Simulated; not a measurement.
**MgO (Fm-3m): V_Mg, q = +1**

One charge state (+1) of a vacancy in MgO (Fm-3m), run in a cell of 54 host atoms with 1 Mg taken out.

Main program and level: unnamed code; plane-wave PAW DFT, r2SCAN; relaxation and single points of a defect supercell at fixed charge in a uniform background.

**1. The starting structure**

The cell holds 53 atoms: 26 Mg and 27 O. Cell: a = 8.658 Å, b = 8.658 Å, c = 8.658 Å, α = 60.0°, β = 60.0°, γ = 60.0°. It derives from MgO (space group Fm-3m). Nearest the centre at fractional (0.667, 0.667, 0.333): O28 at 2.04 Å, O32 at 2.04 Å, O44 at 2.04 Å, O34 at 2.04 Å, O50 at 2.04 Å, O46 at 2.04 Å, Mg15 at 2.89 Å, Mg39 at 2.89 Å. The cell carries charge +1.

The host's dielectric constants go in as inputs: 3.24 for the electrons alone, 10.37 with the ions, from a response run on this crystal (DFPT, PBEsol) at that run's own cell.

The relaxed host is scaled by −3.0 % along all axes; the dielectric constants are those of the unstrained host.

The cell's shortest repeat is 8.7 Å.

Spin is on, and the cell's moment is fixed at 1 μB.

**2. Relaxation, r2SCAN**

Each atom starts 0.05 Å or so off its site in a random direction: a symmetric start keeps its symmetry, and would miss off-centre moves and Jahn–Teller distortions. Forces are taken at one point at (¼, ¼, ¼). The cell holds 1 electron fewer than the neutral one, with a uniform background that keeps it neutral on the whole. The electron count is odd, so at least one spin is unpaired; this run locks the moment at 1 μB.

File qp1_M1.relax/input.yaml:

```yaml
crystal:
  lattice:
    - [0.0, 6.12190562, 6.12190562]
    - [6.12190562, 0.0, 6.12190562]
    - [6.12190562, 6.12190562, 0.0]
  atoms:
    - { symbol: Mg, position: [0.0, 0.0, 0.0] }
    - { symbol: O, position: [0.16666667, 0.16666667, 0.16666667] }
    - { symbol: Mg, position: [0.0, 0.0, 0.33333333] }
    - { symbol: O, position: [0.16666667, 0.16666667, 0.5] }
    - { symbol: Mg, position: [0.0, 0.0, 0.66666667] }
    - { symbol: O, position: [0.16666667, 0.16666667, 0.83333333] }
    - { symbol: Mg, position: [0.0, 0.33333333, 0.0] }
    - { symbol: O, position: [0.16666667, 0.5, 0.16666667] }
    - { symbol: Mg, position: [0.0, 0.33333333, 0.33333333] }
    - { symbol: O, position: [0.16666667, 0.5, 0.5] }
    - { symbol: Mg, position: [0.0, 0.33333333, 0.66666667] }
    - { symbol: O, position: [0.16666667, 0.5, 0.83333333] }
    - { symbol: Mg, position: [0.0, 0.66666667, 0.0] }
    - { symbol: O, position: [0.16666667, 0.83333333, 0.16666667] }
    - { symbol: Mg, position: [0.0, 0.66666667, 0.33333333] }
    - { symbol: O, position: [0.16666667, 0.83333333, 0.5] }
    - { symbol: Mg, position: [0.0, 0.66666667, 0.66666667] }
    - { symbol: O, position: [0.16666667, 0.83333333, 0.83333333] }
    - { symbol: Mg, position: [0.33333333, 0.0, 0.0] }
    - { symbol: O, position: [0.5, 0.16666667, 0.16666667] }
    - { symbol: Mg, position: [0.33333333, 0.0, 0.33333333] }
    - { symbol: O, position: [0.5, 0.16666667, 0.5] }
    - { symbol: Mg, position: [0.33333333, 0.0, 0.66666667] }
    - { symbol: O, position: [0.5, 0.16666667, 0.83333333] }
    - { symbol: Mg, position: [0.33333333, 0.33333333, 0.0] }
    - { symbol: O, position: [0.5, 0.5, 0.16666667] }
    - { symbol: Mg, position: [0.33333333, 0.33333333, 0.33333333] }
    - { symbol: O, position: [0.5, 0.5, 0.5] }
    - { symbol: Mg, position: [0.33333333, 0.33333333, 0.66666667] }
    - { symbol: O, position: [0.5, 0.5, 0.83333333] }
    - { symbol: Mg, position: [0.33333333, 0.66666667, 0.0] }
    - { symbol: O, position: [0.5, 0.83333333, 0.16666667] }
    - { symbol: Mg, position: [0.33333333, 0.66666667, 0.33333333] }
    - { symbol: O, position: [0.5, 0.83333333, 0.5] }
    - { symbol: Mg, position: [0.33333333, 0.66666667, 0.66666667] }
    - { symbol: O, position: [0.5, 0.83333333, 0.83333333] }
    - { symbol: Mg, position: [0.66666667, 0.0, 0.0] }
    - { symbol: O, position: [0.83333333, 0.16666667, 0.16666667] }
    - { symbol: Mg, position: [0.66666667, 0.0, 0.33333333] }
    - { symbol: O, position: [0.83333333, 0.16666667, 0.5] }
    - { symbol: Mg, position: [0.66666667, 0.0, 0.66666667] }
    - { symbol: O, position: [0.83333333, 0.16666667, 0.83333333] }
    - { symbol: Mg, position: [0.66666667, 0.33333333, 0.0] }
    - { symbol: O, position: [0.83333333, 0.5, 0.16666667] }
    - { symbol: Mg, position: [0.66666667, 0.33333333, 0.33333333] }
    - { symbol: O, position: [0.83333333, 0.5, 0.5] }
    - { symbol: Mg, position: [0.66666667, 0.33333333, 0.66666667] }
    - { symbol: O, position: [0.83333333, 0.5, 0.83333333] }
    - { symbol: Mg, position: [0.66666667, 0.66666667, 0.0] }
    - { symbol: O, position: [0.83333333, 0.83333333, 0.16666667] }
    - { symbol: O, position: [0.83333333, 0.83333333, 0.5] }
    - { symbol: Mg, position: [0.66666667, 0.66666667, 0.66666667] }
    - { symbol: O, position: [0.83333333, 0.83333333, 0.83333333] }
  host:
    repeats: [3, 3, 3]
    atoms:
      - { symbol: Mg, position: [0.0, 0.0, 0.0] }
      - { symbol: O, position: [0.5, 0.5, 0.5] }
total_charge: 1
basis:
  ecutwfc: 500
  xc_grid: 2
hamiltonian:
  xc: r2scan
  pseudopotentials: { kind: paw, paw: { folder: soft_1 } }
kpoints:
  mp_grid: { grid: [1, 1, 1], shift: [0.25, 0.25, 0.25] }
magnetization:
  spin_polarized: true
  initial_magnetization: 1
  spin_locking: { lock_magnetization: hard }
scf:
  occupations: { method: fixed }
  max_iter: 100
output:
  forces: true
  charged_corrections:
    epsilon: 3.24
    static_epsilon: 10.37
    defect_position: [0.666667, 0.666667, 0.333333]
relax:
  f_tol: 0.02
  max_steps: 80
  random_displacement: { amplitude: 0.05, seed: 5397 }
checkpoint:
  write: "../qp1_M1.relax.run"
  compress: false
  write_wavefunctions: true
  write_every: 100000
```

On the command line:

```sh
dft run input.yaml --threads 4 --pin off --max-ram 7536MiB --backend cpu --events-out ev --progress --plain --runs-dir out
```

Numbers of over 12 decimals in the logs are rounded to 6 here.

Output:

```text
[... repeated set-up lines and file paths are left out, and long positions are rounded to six places ...]
Warning: This run holds its total moment fixed (magnetization.spin_locking.lock_magnetization: hard) and mixes its density by anderson or broyden (scf.mixing.algorithm, typed or taken by auto). [...]
Engine: dft, aarch64-unknown-linux-gnu
Pseudopotentials: kind: paw
Pseudopotential: Mg, paw, valence charge 10, recommended cutoff 500 eV (meta_gga), soft_1/Mg.paw
Pseudopotential: O, paw, valence charge 6, recommended cutoff 500 eV (meta_gga), soft_1/O.paw
Functional definition: r2SCAN
  parameter k0 = 0.174
  parameter k1 = 0.065
  parameter a1 = 4.9479
  exchange = r2scan_x(k0 = k0, k1 = k1, a1 = a1)
  correlation = r2scan_c
Crystal: 53 atoms, lattice volume = 458.870 Å³
Basis set: ecut = 500 eV, 11575 PW (Γ), exchange–correlation on 128×128×128 points (8 copies of the dense FFT grid, shifted against one another)
Bands: 264, of which v1, the nominal top of the filled ones, is band 211 counted from 1 (210 counted from 0)
Symmetry: 1 space group operations
k-points: 1
Non-local potential: Mg, projectors of the file, l = 0: 3, l = 1: 2, l = 2: 1
Non-local potential: O, projectors of the file, l = 0: 2, l = 1: 2, l = 2: 1
PAW form: soft (Blöchl's): semilocal exchange-correlation on the pseudo side does not see the compensation charge
PAW frozen core: Mg, regenerated for the run's functional (the file was generated under x = pbe(κ = 0.804, μ = 0.219515), c = pbe(β = 0.066725))
PAW frozen core: O, regenerated for the run's functional (the file was generated under x = pbe(κ = 0.804, μ = 0.219515), c = pbe(β = 0.066725))
PAW one-centre angular grid: Mg, 302 points (default); XC on 224 Gauss nodes
PAW one-centre angular grid: O, 302 points (default); XC on 160 Gauss nodes
Initial density: superposition of atomic densities (chi_scale 0.1, normalization cell, long waves kept (reshape's long-wave potential 0.27 eV rms))
Starting moments: Σ|m| = 1 μB on 53 of 53 sites
Initial wavefunctions: pseudopotential atomic-orbital guess
Functional: x = r2scan, c = r2scan; τ floored in thin density (d = 2e-4 eV/Å³)
SCF iter   1: F=—  HF=-65514.918150 eV  |F-HF|=—  |Δ(HF+E_count)|=         —  Δρ=5.46e-2 (↑4.70e-2 ↓5.46e-2)  dr2=3.63e1  dr2_τ=7.05e-1  dr2_m=3.84e-1  M=1.000 μB ∫|m|=1.059 μB  β_m=1.20  ethr=3.10e-3  ⟨swp⟩=5.0  Hψ=1542  notcnv=0  defer=102
preconditioner: auto → Resta (q_TF=auto, 2.689 Å⁻¹)  ε∞=3.0  [insulator: Δε(μ)=0.084 eV  Ē_g=17.894 eV  n_scr=168 (ndim 8)  ℏωp=25.3 eV  f_vac=0.001  ε∞_Penn≈3.0]
spin=Collinear: Resta preconditioning applied to the charge; magnetization (m = ρ↑ − ρ↓) channel mixes plain (no charge-response kernel on spin).
SCF iter   2: F=—  HF=-65519.775140 eV  |F-HF|=—  |Δ(HF+E_count)|=    4.86e0  Δρ=4.71e-2 (↑3.90e-2 ↓4.71e-2)  dr2=3.01e1  dr2_τ=4.49e-1  dr2_m=6.68e-1  M=1.000 μB ∫|m|=1.216 μB  β_m=1.20  ethr=3.10e-3  ⟨swp⟩=3.0  Hψ=989  notcnv=0  defer=103  κ⁻¹=1.0e0(r=1)
SCF iter   3: F=—  HF=-65519.477754 eV  |F-HF|=—  |Δ(HF+E_count)|=   2.97e-1  Δρ=3.13e-2 (↑2.84e-2 ↓3.13e-2)  dr2=1.18e1  dr2_τ=1.46e-1  dr2_m=1.12e-1  M=1.000 μB ∫|m|=1.746 μB  β_m=1.20  ethr=3.10e-3  ⟨swp⟩=2.0  Hψ=573  notcnv=0  defer=103  κ⁻¹=1.3e-1(r=2)
SCF iter   4: F=—  HF=-65520.453303 eV  |F-HF|=—  |Δ(HF+E_count)|=   9.76e-1  Δρ=2.56e-2 (↑2.47e-2 ↓2.56e-2)  dr2=9.93e0  dr2_τ=1.39e-1  dr2_m=1.29e-1  M=1.000 μB ∫|m|=1.680 μB  β_m=1.20  ethr=2.80e-3  ⟨swp⟩=2.0  Hψ=580  notcnv=0  defer=103  κ⁻¹=6.2e-2(r=3)
SCF iter   5: F=—  HF=-65521.704864 eV  |F-HF|=—  |Δ(HF+E_count)|=    1.25e0  Δρ=2.06e-2 (↑1.54e-2 ↓2.06e-2)  dr2=4.26e0  dr2_τ=9.46e-2  dr2_m=3.84e-1  M=1.000 μB ∫|m|=2.290 μB  β_m=1.20  ethr=2.36e-3  ⟨swp⟩=2.0  Hψ=517  notcnv=0  defer=103  κ⁻¹=4.7e-2(r=4)
SCF iter   6: F=—  HF=-65522.490074 eV  |F-HF|=—  |Δ(HF+E_count)|=   7.85e-1  Δρ=1.78e-2 (↑8.42e-3 ↓1.78e-2)  dr2=2.57e0  dr2_τ=4.88e-2  dr2_m=2.50e-1  M=1.000 μB ∫|m|=2.594 μB  β_m=1.20  ethr=1.01e-3  ⟨swp⟩=2.0  Hψ=667  notcnv=0  defer=103  κ⁻¹=1.4e-2(r=5)
SCF iter   7: F=—  HF=-65522.713669 eV  |F-HF|=—  |Δ(HF+E_count)|=   2.24e-1  Δρ=1.12e-2 (↑6.96e-3 ↓1.12e-2)  dr2=1.21e0  dr2_τ=1.66e-2  dr2_m=7.92e-2  M=1.000 μB ∫|m|=2.619 μB  β_m=1.20  ethr=6.12e-4  ⟨swp⟩=2.0  Hψ=605  notcnv=0  defer=103  κ⁻¹=1.9e-3(r=6)
SCF iter   8: F=—  HF=-65522.935154 eV  |F-HF|=—  |Δ(HF+E_count)|=   2.21e-1  Δρ=1.23e-2 (↑6.49e-3 ↓1.23e-2)  dr2=1.24e0  dr2_τ=2.36e-2  dr2_m=1.77e-1  M=1.000 μB ∫|m|=2.812 μB  β_m=1.20  ethr=2.88e-4  ⟨swp⟩=3.0  Hψ=615  notcnv=0  defer=103  κ⁻¹=1.0e-3(r=7)
SCF iter   9: F=—  HF=-65523.013193 eV  |F-HF|=—  |Δ(HF+E_count)|=   7.80e-2  Δρ=8.52e-3 (↑8.52e-3 ↓4.44e-3)  dr2=7.21e-1  dr2_τ=9.43e-3  dr2_m=4.65e-2  M=1.000 μB ∫|m|=2.856 μB  β_m=1.20  ethr=2.88e-4  ⟨swp⟩=2.5  Hψ=622  notcnv=0  defer=103  κ⁻¹=9.1e-4(r=8)
SCF iter  10: F=—  HF=-65523.044261 eV  |F-HF|=—  |Δ(HF+E_count)|=   3.11e-2  Δρ=1.14e-2 (↑6.96e-3 ↓1.14e-2)  dr2=1.18e0  dr2_τ=1.80e-2  dr2_m=1.55e-1  M=1.000 μB ∫|m|=2.829 μB  β_m=1.20  ethr=1.71e-4  ⟨swp⟩=2.0  Hψ=581  notcnv=0  defer=103  κ⁻¹=2.2e-3(r=8)
SCF iter  11: F=—  HF=-65523.043863 eV  |F-HF|=—  |Δ(HF+E_count)|=   3.98e-4  Δρ=6.04e-3 (↑5.85e-3 ↓6.04e-3)  dr2=5.40e-1  dr2_τ=6.49e-3  dr2_m=4.01e-2  M=1.000 μB ∫|m|=2.841 μB  β_m=1.20  ethr=1.71e-4  ⟨swp⟩=2.0  Hψ=504  notcnv=0  defer=102  κ⁻¹=4.2e-4(r=8)
SCF iter  12: F=—  HF=-65523.069375 eV  |F-HF|=—  |Δ(HF+E_count)|=   2.55e-2  Δρ=5.51e-3 (↑3.33e-3 ↓5.51e-3)  dr2=3.37e-1  dr2_τ=3.84e-3  dr2_m=2.52e-2  M=1.000 μB ∫|m|=2.877 μB  β_m=1.20  ethr=1.28e-4  ⟨swp⟩=2.0  Hψ=572  notcnv=0  defer=103  κ⁻¹=4.5e-4(r=8)
SCF iter  13: F=—  HF=-65523.068919 eV  |F-HF|=—  |Δ(HF+E_count)|=   4.55e-4  Δρ=5.20e-3 (↑2.54e-3 ↓5.20e-3)  dr2=2.60e-1  dr2_τ=3.05e-3  dr2_m=2.28e-2  M=1.000 μB ∫|m|=2.848 μB  β_m=1.20  ethr=8.01e-5  ⟨swp⟩=2.0  Hψ=436  notcnv=0  defer=102  κ⁻¹=1.1e-3(r=8)
SCF iter  14: F=—  HF=-65523.066757 eV  |F-HF|=—  |Δ(HF+E_count)|=   2.16e-3  Δρ=2.50e-3 (↑1.63e-3 ↓2.50e-3)  dr2=4.89e-2  dr2_τ=9.92e-4  dr2_m=5.34e-3  M=1.000 μB ∫|m|=2.832 μB  β_m=1.20  ethr=6.18e-5  ⟨swp⟩=2.0  Hψ=518  notcnv=0  defer=103  κ⁻¹=7.6e-4(r=8)
SCF iter  15: F=—  HF=-65523.088146 eV  |F-HF|=—  |Δ(HF+E_count)|=   2.14e-2  Δρ=4.06e-3 (↑1.91e-3 ↓4.06e-3)  dr2=1.18e-1  dr2_τ=2.29e-3  dr2_m=2.06e-2  M=1.000 μB ∫|m|=2.818 μB  β_m=1.20  ethr=1.16e-5  ⟨swp⟩=3.0  Hψ=627  notcnv=0  defer=103  κ⁻¹=1.0e-3(r=8)
SCF iter  16: F=—  HF=-65523.089271 eV  |F-HF|=—  |Δ(HF+E_count)|=   1.12e-3  Δρ=2.35e-3 (↑1.20e-3 ↓2.35e-3)  dr2=3.48e-2  dr2_τ=6.77e-4  dr2_m=6.58e-3  M=1.000 μB ∫|m|=2.831 μB  β_m=1.20  ethr=1.16e-5  ⟨swp⟩=2.0  Hψ=646  notcnv=0  defer=103  κ⁻¹=1.4e-3(r=8)
[...]
SCF iter   7: F=—  HF=-65524.369692 eV  |F-HF|=—  |Δ(HF+E_count)|=   4.14e-6  Δρ=5.57e-5 (↑5.57e-5 ↓2.03e-5)  dr2=2.07e-5  dr2_τ=3.22e-7  dr2_m=3.23e-6  M=1.000 μB ∫|m|=2.767 μB  β_m=1.20  ethr=2.97e-8  ⟨swp⟩=2.0  Hψ=556  notcnv=0  defer=96  κ⁻¹=8.7e-5(r=6)
SCF iter   8: F=—  HF=-65524.370233 eV  |F-HF|=—  |Δ(HF+E_count)|=   5.41e-4  Δρ=2.17e-5 (↑1.47e-5 ↓2.17e-5)  dr2=3.84e-6  dr2_τ=7.98e-8  dr2_m=5.15e-7  M=1.000 μB ∫|m|=2.767 μB  β_m=1.20  ethr=4.92e-9  ⟨swp⟩=2.5  Hψ=599  notcnv=0  defer=96  κ⁻¹=1.9e-5(r=7)
SCF iter   9: F=—  HF=-65524.370234 eV  |F-HF|=—  |Δ(HF+E_count)|=   4.44e-7  Δρ=1.30e-5 (↑1.30e-5 ↓1.13e-5)  dr2=1.45e-6  dr2_τ=3.09e-8  dr2_m=1.90e-7  M=1.000 μB ∫|m|=2.767 μB  β_m=1.20  ethr=9.12e-10  ⟨swp⟩=2.0  Hψ=616  notcnv=0  defer=96  κ⁻¹=1.1e-5(r=8)
SCF iter  10: F=—  HF=-65524.370234 eV  |F-HF|=—  |Δ(HF+E_count)|=   3.71e-7  Δρ=1.24e-5 (↑6.44e-6 ↓1.24e-5)  dr2=1.22e-6  dr2_τ=2.15e-8  dr2_m=1.30e-7  M=1.000 μB ∫|m|=2.767 μB  β_m=1.20  ethr=3.46e-10  ⟨swp⟩=2.5  Hψ=644  notcnv=0  defer=96  κ⁻¹=1.4e-5(r=8)
SCF iter  11: F=—  HF=-65524.370234 eV  |F-HF|=—  |Δ(HF+E_count)|=   1.13e-7  Δρ=5.43e-6 (↑4.79e-6 ↓5.43e-6)  dr2=2.75e-7  dr2_τ=4.89e-9  dr2_m=1.99e-8  M=1.000 μB ∫|m|=2.767 μB  β_m=1.20  ethr=2.90e-10  ⟨swp⟩=2.0  Hψ=617  notcnv=0  defer=96  κ⁻¹=6.2e-6(r=8)
SCF iter  12: F=—  HF=-65524.370234 eV  |F-HF|=—  |Δ(HF+E_count)|=   1.09e-7  Δρ=2.91e-6 (↑2.69e-6 ↓2.91e-6)  dr2=8.26e-8  dr2_τ=1.80e-9  dr2_m=8.39e-9  M=1.000 μB ∫|m|=2.767 μB  β_m=1.20  ethr=2.38e-11  ⟨swp⟩=4.5  Hψ=1510  notcnv=0  κ⁻¹=3.1e-4(r=8)
SCF iter  13: F=-65524.370234 eV  HF=-65524.370234 eV  |F-HF|=2.78e-9  |Δ(HF+E_count)|=   2.33e-8  Δρ=1.48e-6 (↑1.48e-6 ↓1.46e-6)  dr2=2.30e-8  dr2_τ=4.59e-10  dr2_m=1.52e-9  M=1.000 μB ∫|m|=2.767 μB  ethr=1.96e-11  ⟨swp⟩=3.5  Hψ=1170  notcnv=0
SCF 9 converged in 13 iterations: F = -65524.370234 eV  dr2 = 2.30e-8
relax step   9: F+E_penalty+E_count = -65524.37023448 eV  Δ(F+E_penalty+E_count) = -1.303e-4 eV  max|allowed force component| = 8.895e-3 eV/Å  Δτ_max = 0.0027 Å  (13 SCF iters, accepted)
NSCF: frozen V_eff on 1 k-points
the band table was solved once a step of the walk had ended and its energy, with any forces and stress, was formed, with the checks that follow a solve (2215 applications of the Hamiltonian). They found nothing against the state; [...]
iter 1 solved again at ethr=5.45e-12 eV; its pass at ethr=3.10e-3 eV (dr2=2.29e-8 eV) is discarded
SCF iter   1: F=—  HF=-65524.370234 eV  |F-HF|=—  |Δ(HF+E_count)|=         —  Δρ=1.48e-6 (↑1.48e-6 ↓1.46e-6)  dr2=2.30e-8  dr2_τ=4.59e-10  dr2_m=1.52e-9  M=1.000 μB ∫|m|=2.767 μB  β_m=1.20  ethr=5.45e-12  ⟨swp⟩=1.0  Hψ=1468  notcnv=0
SCF iter   2: F=-65524.370234 eV  HF=-65524.370234 eV  |F-HF|=5.11e-9  |Δ(HF+E_count)|=   4.73e-9  Δρ=9.46e-7 (↑9.46e-7 ↓8.88e-7)  dr2=8.40e-9  dr2_τ=1.73e-10  dr2_m=2.70e-10  M=1.000 μB ∫|m|=2.767 μB  ethr=5.45e-12  ⟨swp⟩=2.5  Hψ=958  notcnv=0
SCF 10 converged in 2 iterations: F = -65524.370234 eV  dr2 = 8.40e-9
NSCF: frozen V_eff on 1 k-points
the band table was solved once a step of the walk had ended and its energy, with any forces and stress, was formed, with the checks that follow a solve (1589 applications of the Hamiltonian). They found nothing against the state; [...]
SCF converged after 2 iterations
Stability not checked: this state was not tested for a lower state beside it, because the mixer in use, unlike msr1, does not test its closes by its own steps (another_mixer; see scf.mixing.algorithm and scf.lower_state_search)
Magnetization: 1.0000 μB (211.0000 up, 210.0000 down)
Absolute magnetization: 2.7778 μB (∫|ρ↑−ρ↓|, with the PAW one-centre terms)
Spin contamination: 0.9263 ħ² per cell (⟨S²⟩ above its minimum at these occupations)
Per-site moments (μB) at R_I (Å): [(0.000955749, 0.826192), (-0.078557, 0.841605), (0.000116755, 0.841411), [... 50 left out ...]
Free energy (F): -65524.370234 eV
Harris-Foulkes:  -65524.370234 eV  (|F-HF|=5.11e-9)
Internal energy: -65524.370234 eV  (E = F + TS)
E sigma→0 (E₀):  -65524.370234 eV
Fermi energy:    8.475887 (↑ 8.475887, ↓ 8.377332) eV
--- Per-component energies (eV) ---
  E_band       = -7792.121120
  E_kinetic    = 6574.084646
  E_local      = -43932.976081  (includes V_loc(G=0)·N_el)
  E_nonlocal   = 6471.051149
  E_hartree    = 14682.013066
  E_xc         = -2644.178879
  E_vxc        = -3806.968405  (∫ρ·V_xc dr)
  E_paw        = -12355.799735  (= ΣΔE_a)
  E_vpaw       = -2702.856477  (= ΣTr[D̂ρ^β])
  E_aug_tail   = 0.007425  (compensation charges beyond the density's cutoff)
  E_vtau       = 241.510635  (kinetic-family band-sum trace: ∫τ·v_τ [+ j·A + Jᵃ·Aᵃ] dr)
  E_ewald      = -34317.028006
  E_core_change = -1.543820  (= ΣΔE_core)
  E_smearing   = -0.000000  (= −TS)
  E_closure    = -0.000000  (closes the sum)
  E_deformation_potential = 19.563667  (in the stress; not in F)
  Σ components = -65524.370234   (vs F -65524.370234, Δ=0.00e0)
--- Forces (eV/Å), atoms counted from 1 ---
  atom   1  Mg    -0.00221212     0.00137609    -0.00153007
  atom   2  O      0.00028531     0.00190978     0.00137226
  [... 25 atoms left out ...]
  atom  28  O      0.00085503    -0.00035613     0.00291056
  [... 3 atoms left out ...]
  atom  32  O     -0.00235676    -0.00430001    -0.00098524
  [... 1 atom left out ...]
  atom  34  O     -0.00136920     0.00164647    -0.00007038
  atom  35  Mg     0.00412188     0.00086879     0.00351040
  [... 8 atoms left out ...]
  atom  44  O     -0.00521385    -0.00069359     0.00145305
  atom  45  Mg    -0.00279610     0.00020458     0.00234549
  atom  46  O     -0.00019933    -0.00327903     0.00062648
  atom  47  Mg     0.00071357     0.00881953    -0.00494497
  [... 2 atoms left out ...]
  atom  50  O      0.00034511    -0.00025532     0.00111385
  [... 1 atom left out ...]
  atom  52  Mg     0.00141108    -0.00002501    -0.00123814
  [... 1 atom left out ...]
  max |Σ_I F_I| component: 5.11e-3 eV/Å
--- Charged-cell corrections in eV (Makov–Payne, q = +1.000 e, ε = 10.370) ---
  F (periodic)     = -65524.370234  (uncorrected; the corrections below are reported, never added to it)
  E_corr1          = +0.259988  (monopole, q²α_M/2εL)
  F Makov-Payne    = -65524.110247  (F + E_corr1; no measured alignment; for a localised charge, not one spread in a band: unchecked)
  no potential alignment in this run, which stands beside a crystal: run the host's input off dft write-host-input, and read the two finished runs by dft place-levels (neither reads a slab, a wire or a sheet, whose cell leaves a vacuum)
--- Band table (eV) ---
  k-point 0 ↑: bands = ["-66.2126", "-66.1953", "-66.1904", "-66.1860", [... 256 left out ...] "22.8394", "22.8487", "22.8641", "23.0292"]
  k-point 0 ↓: bands = ["-66.2126", "-66.1952", "-66.1903", "-66.1862", [... 256 left out ...] "22.8823", "22.9069", "22.9126", "23.0546"]
--- Relaxed structure (9 steps of the walk, 8 accepted, 0 SCFs on fresh bases) ---
  F+E_penalty+E_count = -65524.37023448 eV   max|allowed force component| = 8.895e-3 eV/Å
  atoms:
    - { symbol: Mg, position: [0.001974, 0.002876, -0.000985] }
    - { symbol: O, position: [0.167436, 0.165142, 0.166692] }
    [... 25 atoms left out ...]
    - { symbol: O, position: [0.492227, 0.492802, 0.506729] }
    [... 3 atoms left out ...]
    - { symbol: O, position: [0.494696, 0.838262, 0.161866] }
    [... 1 atom left out ...]
    - { symbol: O, position: [0.493521, 0.838822, 0.506010] }
    - { symbol: Mg, position: [0.338214, 0.664076, 0.661354] }
    [... 8 atoms left out ...]
    - { symbol: O, position: [0.839373, 0.492973, 0.159659] }
    - { symbol: Mg, position: [0.665623, 0.340167, 0.333018] }
    - { symbol: O, position: [0.837400, 0.495438, 0.504625] }
    - { symbol: Mg, position: [0.664057, 0.339268, 0.660524] }
    [... 2 atoms left out ...]
    - { symbol: O, position: [0.838843, 0.838851, 0.160653] }
    [... 1 atom left out ...]
    - { symbol: Mg, position: [0.665175, 0.666965, 0.664133] }
    [... 1 atom left out ...]
```

Run time: 5.4 min. Hardware: 4 threads of Arm Neoverse V1, shared host; peak memory 2.1 GiB.

[end of part 1 of 2]

[Logs are printed without paths, hosts, clocks, repeated set-up lines and the standing remarks that a program may print on its own settings, such as how far it seeks lower states.]

[Hosts, paths, dates, database ids (printed as entryN), source tags and the programs' standing remarks are cut or masked in the printed files.]

[A defect's name tells the site on which it was built; relaxed atoms can leave that site.]

[For some hosts the program warned that the k-mesh of the response run may be too coarse for force constants and the static dielectric constant; such warnings are not shown here.]
